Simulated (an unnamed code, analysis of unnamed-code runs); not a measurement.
# LaSF (P4/nmm), nudged elastic band: V_S hop (4.1 Å) (q = +2), part 2 of 3

How high is the barrier when S changes place in LaSF (P4/nmm)? The case: V_S hop (4.1 Å), charge +2, in a cell of 48 host atoms with 1 S taken out.

unnamed code; plane-wave PAW DFT, r2SCAN; nudged elastic band between two relaxed defect structures at fixed charge in a uniform background.

So far: Starting point; Relaxation of the start point, charge +2; Relaxation of the end point, charge +2.

## Step 4: Nudged elastic band, charge +2

5 movable images are laid between the ends on straight lines. Each image feels the true force across the path and a spring force along it. The highest image is set to climb to the top of the path.

This step: plane-wave PAW DFT, r2SCAN; nudged elastic band between two relaxed defect structures at fixed charge in a uniform background.

The input, qp2.neb/input.yaml:

```yaml
crystal:
  lattice:
    - [8.10939414, 0.0, 0.0]
    - [0.0, 8.10939414, 0.0]
    - [0.0, 0.0, 13.94175398]
  atoms:
    - { symbol: La, position: [-0.00014398, 0.25013515, 0.38422842] }
    - { symbol: La, position: [0.24940445, -0.00033367, 0.11522456] }
    - { symbol: S, position: [0.25206953, 0.00240904, 0.32882972] }
    - { symbol: S, position: [-0.00014034, 0.25012782, 0.17481907] }
    - { symbol: F, position: [0.24537412, 0.25013595, 0.0009174] }
    - { symbol: F, position: [-0.00014388, -0.0017903, -0.00644828] }
    - { symbol: La, position: [-0.00015026, 0.25011987, 0.88142614] }
    - { symbol: La, position: [0.24097086, -0.00880923, 0.61070098] }
    - { symbol: S, position: [0.26131753, 0.01159484, 0.81867927] }
    - { symbol: S, position: [-0.00014876, 0.25013362, 0.67038776] }
    - { symbol: F, position: [0.26714151, 0.25010152, 0.51419482] }
    - { symbol: F, position: [-0.00013114, -0.00249518, 0.49871171] }
    - { symbol: La, position: [-0.00013643, 0.75009383, 0.37953433] }
    - { symbol: La, position: [0.24941537, 0.5005862, 0.115228] }
    - { symbol: S, position: [0.25211563, 0.49783859, 0.32882962] }
    - { symbol: S, position: [-0.00013499, 0.75010521, 0.17178021] }
    - { symbol: F, position: [0.2479377, 0.75011249, -0.00645205] }
    - { symbol: F, position: [-0.000132, 0.5020484, -0.00645956] }
    - { symbol: La, position: [-0.00014269, 0.75013094, 0.88497581] }
    - { symbol: La, position: [0.24097971, 0.50900574, 0.61071106] }
    - { symbol: S, position: [0.26134328, 0.48864533, 0.81868715] }
    - { symbol: S, position: [-0.00014696, 0.75012548, 0.67400402] }
    - { symbol: F, position: [0.24708643, 0.75010336, 0.49873069] }
    - { symbol: F, position: [-0.00014081, 0.50271945, 0.49871932] }
    - { symbol: La, position: [0.49987018, 0.2501114, 0.38461855] }
    - { symbol: La, position: [0.75031363, -0.00033641, 0.11522456] }
    - { symbol: S, position: [0.74766532, 0.0023895, 0.32882408] }
    - { symbol: S, position: [0.49985907, 0.25009625, 0.17122559] }
    - { symbol: F, position: [0.75433166, 0.25012259, 0.00092441] }
    - { symbol: F, position: [0.49984944, -0.00433979, 0.00092588] }
    - { symbol: La, position: [0.49985441, 0.25011356, 0.90104033] }
    - { symbol: La, position: [0.7587562, -0.00880143, 0.61070572] }
    - { symbol: S, position: [0.73839696, 0.01158575, 0.81868507] }
    - { symbol: F, position: [0.73262183, 0.25010693, 0.51417372] }
    - { symbol: F, position: [0.4998739, 0.01658585, 0.51386673] }
    - { symbol: La, position: [0.49985948, 0.75015707, 0.38436495] }
    - { symbol: La, position: [0.75031599, 0.50058432, 0.11523232] }
    - { symbol: S, position: [0.74761303, 0.49785132, 0.32882993] }
    - { symbol: S, position: [0.49985895, 0.75011226, 0.17486074] }
    - { symbol: F, position: [0.7517687, 0.75012597, -0.00644732] }
    - { symbol: F, position: [0.49986547, 0.50456898, 0.00092898] }
    - { symbol: La, position: [0.49985692, 0.75012204, 0.88144669] }
    - { symbol: La, position: [0.7587382, 0.50901798, 0.61071275] }
    - { symbol: S, position: [0.73837812, 0.48864295, 0.81868895] }
    - { symbol: S, position: [0.49986265, 0.75016347, 0.67043606] }
    - { symbol: F, position: [0.75263769, 0.75010396, 0.49873061] }
    - { symbol: F, position: [0.49986612, 0.48359935, 0.51391476] }
total_charge: 2
basis:
  ecutwfc: 500
  xc_grid: 2
hamiltonian:
  xc: r2scan
kpoints:
  mp_grid: { grid: [1, 1, 1] }
scf:
  occupations: { method: fixed }
  max_iter: 100
output:
  forces: true
neb:
  images: 5
  f_tol: 0.05
  climbing: true
  initial_path: linear
  max_iterations: 45
  order_check: false
  final_atoms:
    - { symbol: La, position: [-0.00058958, 0.2501191, 0.38452801] }
    - { symbol: La, position: [0.24990072, -0.00034378, 0.11527178] }
[... 4 atom lines left out ...]
    - { symbol: La, position: [-0.00056381, 0.25012373, 0.90116477] }
[... 2 atom lines left out ...]
    - { symbol: S, position: [-0.50057363, 0.25011652, 0.67034644] }
[... 1 atom line left out ...]
    - { symbol: F, position: [-0.00058621, 0.01647092, 0.51384325] }
[... 11 atom lines left out ...]
    - { symbol: F, position: [-0.00057812, 0.48381224, 0.51380864] }
[... 6 atom lines left out ...]
    - { symbol: La, position: [0.49942419, 0.25010993, 0.88151917] }
    - { symbol: La, position: [0.74061357, -0.00871924, 0.61068294] }
    - { symbol: S, position: [0.76093283, 0.01163724, 0.8186643] }
    - { symbol: F, position: [0.76671214, 0.25013565, 0.51417768] }
    - { symbol: F, position: [0.49942263, -0.00248965, 0.49862602] }
[... 7 atom lines left out ...]
    - { symbol: La, position: [0.7406115, 0.50896222, 0.61069863] }
    - { symbol: S, position: [0.76090174, 0.48863464, 0.81868132] }
[... 2 atom lines left out ...]
    - { symbol: F, position: [0.49943357, 0.50268226, 0.49861887] }
```

Started as:

```bash
dft run input.yaml --threads 8 --pin off --max-ram 14131MiB --backend cpu --events-out ev --progress --plain --runs-dir out
```

Numbers of over 12 decimals in the logs are rounded to 6 here.

What it wrote:

```text
[...]
Warning: neb: disabling space-group detection — the band's intermediate images generally break the endpoint symmetry, so no spatial operation reduces the k-mesh or symmetrises the density, except that a semilocal band can use its path's symmetry ahead of [...]
Warning: between the path's two end points as given, atom 9 moves 4.058 Å, but a periodic copy of its final position lies 4.051 Å from its initial position (atoms with a nearer copy: 1). The path is placed between the positions as given. [...]
[...]
parallel-image band execution: 5 concurrent image workers
NEB image 0
Crystal: 47 atoms, lattice volume = 916.841 Å³
Basis set: ecut = 500 eV, 23179 PW (Γ), exchange–correlation on 120×120×216 points (8 copies of the dense FFT grid, shifted against one another)
Bands: 235, of which v1, the nominal top of the filled ones, is band 188 counted from 1 (187 counted from 0)
Symmetry: 1 space group operations
k-points: 1
[...]
SCF iter   1: F=-126911.866908 eV  HF=-126914.479549 eV  |F-HF|=2.61e0  |Δ(HF+E_count)|=         —  Δρ=2.02e-2  dr2=4.20e0  dr2_τ=9.37e-1  ethr=1.77e-3  ⟨swp⟩=5.0  Hψ=893  notcnv=0  defer=44
[...]
SCF iter  10: F=-126914.289061 eV  HF=-126914.289061 eV  |F-HF|=6.32e-9  |Δ(HF+E_count)|=   8.56e-8  Δρ=1.39e-6  dr2=2.23e-8  dr2_τ=1.53e-9  ethr=2.66e-11  ⟨swp⟩=5.0  Hψ=804  notcnv=0
SCF 1 converged in 10 iterations: F = -126914.289061 eV  dr2 = 2.23e-8
[...]
NSCF: frozen V_eff on 1 k-points
NEB image 6
SCF iter   1: F=-126911.866621 eV  HF=-126914.479581 eV  |F-HF|=2.61e0  |Δ(HF+E_count)|=         —  Δρ=2.02e-2  dr2=4.20e0  dr2_τ=9.37e-1  ethr=1.77e-3  ⟨swp⟩=5.0  Hψ=893  notcnv=0  defer=44
[...]
SCF iter  10: F=-126914.289026 eV  HF=-126914.289026 eV  |F-HF|=9.75e-9  |Δ(HF+E_count)|=   8.62e-8  Δρ=1.65e-6  dr2=2.65e-8  dr2_τ=1.92e-9  ethr=2.66e-11  ⟨swp⟩=5.0  Hψ=810  notcnv=0
SCF 2 converged in 10 iterations: F = -126914.289026 eV  dr2 = 2.65e-8
[...]
NEB end point (image 0): max|allowed force component| = 1.200e-2 eV/Å (the criterion of neb.relax_end_points is 1.000e-2)
NEB end point (image 6): max|allowed force component| = 1.146e-2 eV/Å (the criterion of neb.relax_end_points is 1.000e-2)
NEB image 1
SCF iter   1: F=-126910.540831 eV  HF=-126913.316437 eV  |F-HF|=2.78e0  |Δ(HF+E_count)|=         —  Δρ=2.04e-2  dr2=4.39e0  dr2_τ=9.48e-1  ethr=1.77e-3  ⟨swp⟩=6.0  Hψ=893  notcnv=0  defer=45
[...]
SCF iter  10: F=-126913.080586 eV  HF=-126913.080586 eV  |F-HF|=4.39e-8  |Δ(HF+E_count)|=   1.10e-7  Δρ=3.42e-6  dr2=7.14e-8  dr2_τ=6.20e-9  ethr=2.66e-11  ⟨swp⟩=5.0  Hψ=813  notcnv=0
SCF 3 converged in 10 iterations: F = -126913.080586 eV  dr2 = 7.14e-8
NEB image 2
SCF iter   1: F=-126906.828080 eV  HF=-126909.841392 eV  |F-HF|=3.01e0  |Δ(HF+E_count)|=         —  Δρ=2.08e-2  dr2=4.70e0  dr2_τ=9.89e-1  ethr=1.77e-3  ⟨swp⟩=5.0  Hψ=894  notcnv=0  defer=45
[...]
SCF iter  10: F=-126909.546769 eV  HF=-126909.546769 eV  |F-HF|=5.06e-8  |Δ(HF+E_count)|=   5.60e-8  Δρ=3.53e-6  dr2=7.82e-8  dr2_τ=6.62e-9  ethr=2.66e-11  ⟨swp⟩=5.0  Hψ=858  notcnv=0
SCF 4 converged in 10 iterations: F = -126909.546769 eV  dr2 = 7.82e-8
NEB image 3
SCF iter   1: F=-126904.163392 eV  HF=-126907.369901 eV  |F-HF|=3.21e0  |Δ(HF+E_count)|=         —  Δρ=2.10e-2  dr2=4.93e0  dr2_τ=1.03e0  ethr=1.77e-3  ⟨swp⟩=6.0  Hψ=895  notcnv=0  defer=45
[...]
SCF iter  11: F=-126907.046877 eV  HF=-126907.046877 eV  |F-HF|=3.42e-9  |Δ(HF+E_count)|=   4.00e-9  Δρ=9.22e-7  dr2=7.78e-9  dr2_τ=5.96e-10  ethr=2.66e-11  ⟨swp⟩=4.0  Hψ=787  notcnv=0
SCF 5 converged in 11 iterations: F = -126907.046877 eV  dr2 = 7.78e-9
NEB image 4
SCF iter   1: F=-126906.829851 eV  HF=-126909.843061 eV  |F-HF|=3.01e0  |Δ(HF+E_count)|=         —  Δρ=2.08e-2  dr2=4.70e0  dr2_τ=9.89e-1  ethr=1.77e-3  ⟨swp⟩=5.0  Hψ=892  notcnv=0  defer=45
[...]
SCF iter  10: F=-126909.546725 eV  HF=-126909.546725 eV  |F-HF|=4.54e-8  |Δ(HF+E_count)|=   5.67e-8  Δρ=3.36e-6  dr2=7.21e-8  dr2_τ=6.01e-9  ethr=2.66e-11  ⟨swp⟩=5.0  Hψ=852  notcnv=0
SCF 6 converged in 10 iterations: F = -126909.546725 eV  dr2 = 7.21e-8
NEB image 5
SCF iter   1: F=-126910.539798 eV  HF=-126913.315932 eV  |F-HF|=2.78e0  |Δ(HF+E_count)|=         —  Δρ=2.04e-2  dr2=4.39e0  dr2_τ=9.48e-1  ethr=1.77e-3  ⟨swp⟩=6.0  Hψ=894  notcnv=0  defer=44
[...]
SCF iter  10: F=-126913.079915 eV  HF=-126913.079915 eV  |F-HF|=3.75e-8  |Δ(HF+E_count)|=   1.15e-7  Δρ=3.17e-6  dr2=6.34e-8  dr2_τ=5.38e-9  ethr=2.66e-11  ⟨swp⟩=5.0  Hψ=813  notcnv=0
SCF 7 converged in 10 iterations: F = -126913.079915 eV  dr2 = 6.34e-8
NEB iter   1: max|band force component| = 7.796e0 eV/Å  barrier→ = 7.2422 eV  barrier← = 7.2421 eV  Δτ_max = 0.2000 Å  (71 SCF iters)
NEB image 1
[...]
SCF iter  10: F=-126912.567509 eV  HF=-126912.567509 eV  |F-HF|=2.18e-9  |Δ(HF+E_count)|=   2.84e-7  Δρ=2.15e-6  dr2=5.13e-8  dr2_τ=2.97e-9  ethr=2.66e-11  ⟨swp⟩=5.0  Hψ=805  notcnv=0
SCF 8 converged in 10 iterations: F = -126912.567509 eV  dr2 = 5.13e-8
NEB image 2
[...]
SCF iter  11: F=-126910.441602 eV  HF=-126910.441602 eV  |F-HF|=5.40e-9  |Δ(HF+E_count)|=   6.26e-9  Δρ=1.70e-6  dr2=1.94e-8  dr2_τ=1.76e-9  ethr=2.66e-11  ⟨swp⟩=4.0  Hψ=787  notcnv=0
SCF 9 converged in 11 iterations: F = -126910.441602 eV  dr2 = 1.94e-8
NEB image 3
[...]
SCF iter  10: F=-126909.084265 eV  HF=-126909.084265 eV  |F-HF|=3.15e-8  |Δ(HF+E_count)|=   1.90e-7  Δρ=2.67e-6  dr2=7.41e-8  dr2_τ=4.71e-9  ethr=2.66e-11  ⟨swp⟩=5.0  Hψ=816  notcnv=0
SCF 10 converged in 10 iterations: F = -126909.084265 eV  dr2 = 7.41e-8
NEB image 4
[...]
SCF iter  11: F=-126910.441710 eV  HF=-126910.441710 eV  |F-HF|=5.09e-9  |Δ(HF+E_count)|=   4.93e-9  Δρ=1.67e-6  dr2=1.87e-8  dr2_τ=1.69e-9  ethr=2.66e-11  ⟨swp⟩=4.0  Hψ=785  notcnv=0
SCF 11 converged in 11 iterations: F = -126910.441710 eV  dr2 = 1.87e-8
NEB image 5
[...]
SCF iter  10: F=-126912.559830 eV  HF=-126912.559830 eV  |F-HF|=2.97e-9  |Δ(HF+E_count)|=   2.83e-7  Δρ=2.18e-6  dr2=5.15e-8  dr2_τ=3.03e-9  ethr=2.66e-11  ⟨swp⟩=5.0  Hψ=809  notcnv=0
SCF 12 converged in 10 iterations: F = -126912.559830 eV  dr2 = 5.15e-8
NEB iter   2: max|band force component| = 3.445e0 eV/Å  barrier→ = 5.2048 eV  barrier← = 5.2048 eV  Δτ_max = 0.2000 Å  (52 SCF iters)
NEB image 1
[...]
NEB iter   5: max|band force component| = 1.787e-1 eV/Å  barrier→ = 2.5069 eV  barrier← = 2.5069 eV  CI = image 3  Δτ_max = 0.0253 Å  (41 SCF iters)
[...]
NEB iter   6: max|band force component| = 1.090e-1 eV/Å  barrier→ = 2.4857 eV  barrier← = 2.4856 eV  CI = image 3  Δτ_max = 0.0700 Å  (35 SCF iters)
[...]
NEB iter   7: max|band force component| = 9.461e-2 eV/Å  barrier→ = 2.4750 eV  barrier← = 2.4750 eV  CI = image 3  Δτ_max = 0.0165 Å  (36 SCF iters)
NEB image 1
[...]
SCF iter   6: F=-126913.736447 eV  HF=-126913.736447 eV  |F-HF|=1.44e-8  |Δ(HF+E_count)|=   9.40e-9  Δρ=2.68e-6  dr2=5.53e-8  dr2_τ=4.50e-9  ethr=2.66e-11  ⟨swp⟩=4.0  Hψ=803  notcnv=0
SCF 38 converged in 6 iterations: F = -126913.736447 eV  dr2 = 5.53e-8
NEB image 2
[...]
SCF iter   7: F=-126912.469966 eV  HF=-126912.469966 eV  |F-HF|=1.16e-10  |Δ(HF+E_count)|=   4.69e-8  Δρ=1.00e-6  dr2=1.13e-8  dr2_τ=6.78e-10  ethr=2.66e-11  ⟨swp⟩=4.0  Hψ=803  notcnv=0
SCF 39 converged in 7 iterations: F = -126912.469966 eV  dr2 = 1.13e-8
NEB image 3
[...]
SCF iter   7: F=-126911.817405 eV  HF=-126911.817405 eV  |F-HF|=3.64e-9  |Δ(HF+E_count)|=   1.03e-7  Δρ=1.33e-6  dr2=2.07e-8  dr2_τ=1.20e-9  ethr=2.66e-11  ⟨swp⟩=4.0  Hψ=801  notcnv=0
SCF 40 converged in 7 iterations: F = -126911.817405 eV  dr2 = 2.07e-8
NEB image 4
[...]
SCF iter   7: F=-126912.470101 eV  HF=-126912.470101 eV  |F-HF|=1.75e-10  |Δ(HF+E_count)|=   4.71e-8  Δρ=9.92e-7  dr2=1.12e-8  dr2_τ=6.70e-10  ethr=2.66e-11  ⟨swp⟩=4.0  Hψ=803  notcnv=0
SCF 41 converged in 7 iterations: F = -126912.470101 eV  dr2 = 1.12e-8
NEB image 5
[...]
SCF iter   6: F=-126913.736500 eV  HF=-126913.736500 eV  |F-HF|=1.46e-8  |Δ(HF+E_count)|=   1.02e-8  Δρ=2.67e-6  dr2=5.54e-8  dr2_τ=4.50e-9  ethr=2.66e-11  ⟨swp⟩=4.0  Hψ=803  notcnv=0
SCF 42 converged in 6 iterations: F = -126913.736500 eV  dr2 = 5.54e-8
NEB image 1
[...]
NEB image 2
[...]
NEB image 4
[...]
NEB image 5
[...]
NEB image 3
[...]
the band table was solved once a step of the walk had ended and its energy, with any forces and stress, was formed, with the checks that follow a solve (1353 applications of the Hamiltonian). They found nothing against the state; [...]
NEB iter   8: max|band force component| = 4.818e-2 eV/Å  barrier→ = 2.4717 eV  barrier← = 2.4716 eV  CI = image 3  Δτ_max = 0.0000 Å  (33 SCF iters)
NEB image 3
[...]
SCF iter   2: F=-126911.817405 eV  HF=-126911.817405 eV  |F-HF|=4.74e-9  |Δ(HF+E_count)|=   3.87e-9  Δρ=6.56e-7  dr2=7.53e-9  dr2_τ=1.73e-10  ethr=5.51e-12  ⟨swp⟩=3.0  Hψ=601  notcnv=0
SCF 43 converged in 2 iterations: F = -126911.817405 eV  dr2 = 7.53e-9
[...]
SCF converged after 2 iterations
Free energy (F): -126911.817405 eV
[...]
Internal energy: -126911.817405 eV  (E = F + TS)
E sigma→0 (E₀):  -126911.817405 eV
Fermi energy:    9.577127 eV
[...]
--- Forces (eV/Å), atoms counted from 1 ---
  atom   1  La     0.00022267     0.00003205     0.02746353
  atom   2  La    -0.00002387    -0.04629950     0.02497790
  [... 4 atoms left out ...]
  atom   7  La    -0.03007085    -0.00001072    -0.03783823
  [... 2 atoms left out ...]
  atom  10  S     -0.00003518     0.00002294     0.02450611
  [... 20 atoms left out ...]
  atom  31  La     0.03012404    -0.00001247    -0.03783227
  atom  32  La    -0.00006854     0.02597548     0.03674819
  atom  33  S     -0.00001050     0.00828644     0.00201163
  atom  34  F     -0.00004351    -0.00000541    -0.02567003
  atom  35  F     -0.01268677    -0.00400879    -0.01852549
  [... 7 atoms left out ...]
  atom  43  La    -0.00004871    -0.02594224     0.03670331
  atom  44  S     -0.00000105    -0.00830592     0.00200477
  [... 2 atoms left out ...]
  atom  47  F     -0.01271377     0.00399357    -0.01854945
  max |Σ_I F_I| component: 2.91e-3 eV/Å
--- Band table (eV) ---
[...]
this run last wrote the band of iteration 8 to <dir>
--- NEB band (7 images, 8 band iterations, 354 SCF iterations) ---
  forward barrier  = 2.471656 eV
  backward barrier = 2.471621 eV
  climbing image's point = of an order that was not read
  energies are F+E_penalty+E_count in eV, relative to image 0
  image     s (Å)  Δ vs image 0  max|band force component| (eV/Å)
      0    0.0000      0.000000                                 —
      1    0.8239      0.552615                          3.545e-2
      2    1.6478      1.819095                          4.818e-2
  *   3    2.4716      2.471656                          4.632e-2
      4    3.2953      1.818961                          4.817e-2
      5    4.1192      0.552562                          3.553e-2
      6    4.9431      0.000035                                 —
  climbing-image geometry (image 3):
  cell:  # Å, volume = 916.8414 Å³
    - [8.10939414, 0.0, 0.0]
    - [0.0, 8.10939414, 0.0]
    - [0.0, 0.0, 13.94175398]
  atoms:
    - { symbol: La, position: [-0.007783, 0.250120, 0.380879] }
    - { symbol: La, position: [0.249642, 0.004223, 0.113652] }
    - { symbol: S, position: [0.249637, 0.009694, 0.331580] }
    - { symbol: S, position: [-0.003284, 0.250119, 0.171908] }
    - { symbol: F, position: [0.249640, 0.250120, -0.003856] }
    - { symbol: F, position: [0.007100, 0.002463, -0.003526] }
    - { symbol: La, position: [-0.009808, 0.250120, 0.886206] }
    - { symbol: La, position: [0.249645, -0.017017, 0.606335] }
    - { symbol: S, position: [0.249643, 0.027628, 0.807204] }
    - { symbol: S, position: [-0.250361, 0.250118, 0.717544] }
    - { symbol: F, position: [0.249686, 0.250119, 0.536156] }
    - { symbol: F, position: [-0.001163, 0.017135, 0.508400] }
    - { symbol: La, position: [0.000415, 0.750119, 0.376489] }
    - { symbol: La, position: [0.249642, 0.496016, 0.113651] }
    - { symbol: S, position: [0.249637, 0.490543, 0.331579] }
    - { symbol: S, position: [0.007918, 0.750119, 0.172802] }
    - { symbol: F, position: [0.249642, 0.750121, -0.005972] }
    - { symbol: F, position: [0.007098, 0.497776, -0.003526] }
    - { symbol: La, position: [0.004467, 0.750120, 0.883948] }
    - { symbol: La, position: [0.249645, 0.517254, 0.606338] }
    - { symbol: S, position: [0.249643, 0.472619, 0.807207] }
    - { symbol: S, position: [0.006163, 0.750120, 0.668630] }
    - { symbol: F, position: [0.249640, 0.750116, 0.493504] }
    - { symbol: F, position: [-0.001162, 0.483103, 0.508403] }
    - { symbol: La, position: [0.507052, 0.250120, 0.380886] }
    - { symbol: La, position: [0.749640, -0.001922, 0.112276] }
    - { symbol: S, position: [0.749641, -0.003191, 0.324193] }
    - { symbol: S, position: [0.502558, 0.250119, 0.171913] }
    - { symbol: F, position: [0.749640, 0.250119, -0.002424] }
    - { symbol: F, position: [0.492180, 0.002468, -0.003526] }
    - { symbol: La, position: [0.509090, 0.250120, 0.886205] }
    - { symbol: La, position: [0.749644, -0.019635, 0.608277] }
    - { symbol: S, position: [0.749644, -0.036071, 0.833578] }
    - { symbol: F, position: [0.749624, 0.250120, 0.500289] }
    - { symbol: F, position: [0.500454, 0.017083, 0.508386] }
    - { symbol: La, position: [0.498868, 0.750119, 0.376497] }
    - { symbol: La, position: [0.749640, 0.502160, 0.112275] }
    - { symbol: S, position: [0.749642, 0.503431, 0.324193] }
    - { symbol: S, position: [0.491358, 0.750119, 0.172806] }
    - { symbol: F, position: [0.749630, 0.750120, 0.012096] }
    - { symbol: F, position: [0.492182, 0.497771, -0.003526] }
    - { symbol: La, position: [0.494817, 0.750120, 0.883949] }
    - { symbol: La, position: [0.749644, 0.519873, 0.608279] }
    - { symbol: S, position: [0.749644, 0.536310, 0.833578] }
    - { symbol: S, position: [0.493124, 0.750120, 0.668635] }
    - { symbol: F, position: [0.749652, 0.750117, 0.488694] }
    - { symbol: F, position: [0.500453, 0.483154, 0.508389] }
```

Run time: 14 min. Hardware: 8 threads of Arm Neoverse N1, shared host; peak memory 5.8 GiB.

Reading the cycles: dr2 is the Hartree energy of the density residual (eV), the measure of convergence; HF is the Harris–Foulkes estimate of the energy, which meets the free energy F at convergence.

Images along the path:

```
image  path (Å)  energy (eV)       S10: x, y, z (Å)
    0     0.000       0.0000   -0.001, 2.028, 9.346
    1     0.824       0.5526   -0.567, 2.028, 9.552
    2     1.648       1.8191   -1.257, 2.028, 9.833
    3     2.472       2.4717  -2.030, 2.028, 10.004
    4     3.295       1.8190   -2.804, 2.028, 9.833
    5     4.119       0.5526   -3.494, 2.028, 9.551
    6     4.943       0.0000   -4.059, 2.028, 9.346
```

This step gave:

- free energy: -126911.8174 eV
- barrier forward: 2.472 eV
- barrier backward: 2.472 eV
- end less start: 3.52e-5 eV
- hop length: 4.058 Å

Track of the atom that was set to move:

```
image   x (Å)  y (Å)  z (Å)  nearest neighbour  distance (Å)
    0  -0.001  2.028  9.346                 La         2.942
    1  -0.567  2.028  9.552                 La         2.776
    2  -1.257  2.028  9.833                 La         2.673
    3   -2.03  2.028     10                 La         2.666
    4  -2.804  2.028  9.833                 La         2.673
    5  -3.494  2.028  9.551                 La         2.776
    6  -4.059  2.028  9.346                 La         2.944
```

The band met its tolerance of 0.05 eV/Å after 8 iterations, with image 3 on top (the start counts as 0). S10, which moves farthest between the ends, has 5 La at 2.94 to 2.99 Å and 4 F at 3.07 to 3.15 Å nearest at the start and 4 La at 2.67 to 3.06 Å, 2 S at 2.83 Å and 1 F at 3.03 Å at the top.

(Continued in part 3 of 3.)

[Logs are printed without paths, hosts, clocks, repeated set-up lines and the standing remarks that a program may print on its own settings, such as how far it seeks lower states.]

[Hosts, paths, dates, database ids (printed as entryN), source tags and the programs' standing remarks are cut or masked in the printed files.]
